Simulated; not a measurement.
## AlAs (F-43m): vibrational entropy S against temperature, fitted and tested on a withheld row

System: AlAs (F-43m), 1 Al and 1 As in the cell. Cell as run: a = 3.980, b = 3.980, c = 3.980 Å, angles 60.0, 60.0, 60.0°, 2 atoms. From the study “Lattice dynamics of AlAs (F-43m)”.

Method: DFT LDA, scalar-relativistic, plane waves, PAW; PAW set soft_1. Settings shared by all rows: cutoff 420 eV, 12×12×12 k-mesh, 4×4×4 q-mesh, fixed occupations, PAW set soft 1. The program's warnings: phonon interpolation lacks quadrupole term. Without the field, the optical modes at Γ form one degenerate level at 358 cm⁻¹. With the macroscopic field of the longitudinal modes the top of the zone-centre spectrum lies at 394 cm⁻¹, against 358 cm⁻¹ without it. The tensors are the static, non-resonant ones, while 532 nm light (2.33 eV) lies above the computed gap.

Harmonic thermodynamic functions per atom, from the density of states. Interpolated from a 4×4×4 q mesh.

The table, with one value held back:

| temperature (K) | vibrational entropy S (J/mol-atom/K) |
| --- | --- |
| 0 | 0.00 |
| 50 | 2.60 |
| 100 | 8.34 |
| 200 | 19.11 |
| 300 | ? |
| 400 | 34.02 |
| 500 | 39.26 |
| 600 | 43.63 |
| 700 | 47.37 |
| 800 | 50.63 |
| 900 | 53.52 |
| 1000 | 56.11 |

Fit the rows given and predict the vibrational entropy S at temperature = 300 K.

**Law.** At high temperature the harmonic entropy is S = 3R [ln(T/θ₀) + 1] + b/T², with kθ₀ the geometric mean of ħω, so S − 3R ln T is a straight line in 1/T² (3R = 24.943 J/(mol K), T in K). Only rows from 300 K up are used. In symbols, S − 3R ln T = c0 + c1 (10⁴/T²), with vibrational entropy S in J/mol-atom/K.

**Fit.** Least squares on 7 rows: the means are 0.026951 for 10⁴/T² and -115.943 for S − 3R ln T; the sums about the means are Sxx = 0.00210642 and Sxy = 0.030605. So c1 = Sxy/Sxx = 14.5294 and c0 = -115.943 − c1 × 0.026951 = -116.335.

| temperature (K) | 10⁴/T² | S − 3R ln T | computed | fit | computed − fit |
| --- | --- | --- | --- | --- | --- |
| 400 | 0.0625 | -115.4275 | 34.02 | 34.021 | -0.001 |
| 500 | 0.04 | -115.7535 | 39.26 | 39.260 | 0.000 |
| 600 | 0.027778 | -115.9312 | 43.63 | 43.630 | 0.000 |
| 700 | 0.020408 | -116.0362 | 47.37 | 47.368 | 0.002 |
| 800 | 0.015625 | -116.1069 | 50.63 | 50.629 | 0.001 |
| 900 | 0.012346 | -116.1549 | 53.52 | 53.519 | 0.001 |
| 1000 | 0.01 | -116.1929 | 56.11 | 56.113 | -0.003 |

The intercept is 3R (1 − ln θ₀), so θ₀ = exp(1 − c0/3R) = 288 K, or 200 cm⁻¹.

**Prediction.** At temperature = 300 K, 10⁴/T² = 0.11111, the fit gives S − 3R ln T = -114.7206, so the law predicts 27.551 J/mol-atom/K. The computed value is 27.50 J/mol-atom/K, 0.051 below the prediction (0.2 % of it). The row lies beyond the fitted rows, so this is an extrapolation.

So the prediction fails: the law follows the fitted rows but not this one.

The run (DFPT phonons, LDA, AlAs, 2 atoms, k-mesh 12×12×12, cutoff 420 eV, q-mesh 4×4×4) took 2.9 min on 4 threads of Arm Neoverse V2, shared host.

[Hosts, paths, dates, database ids (printed as entryN), source tags and the programs' standing remarks are cut or masked in the printed files.]
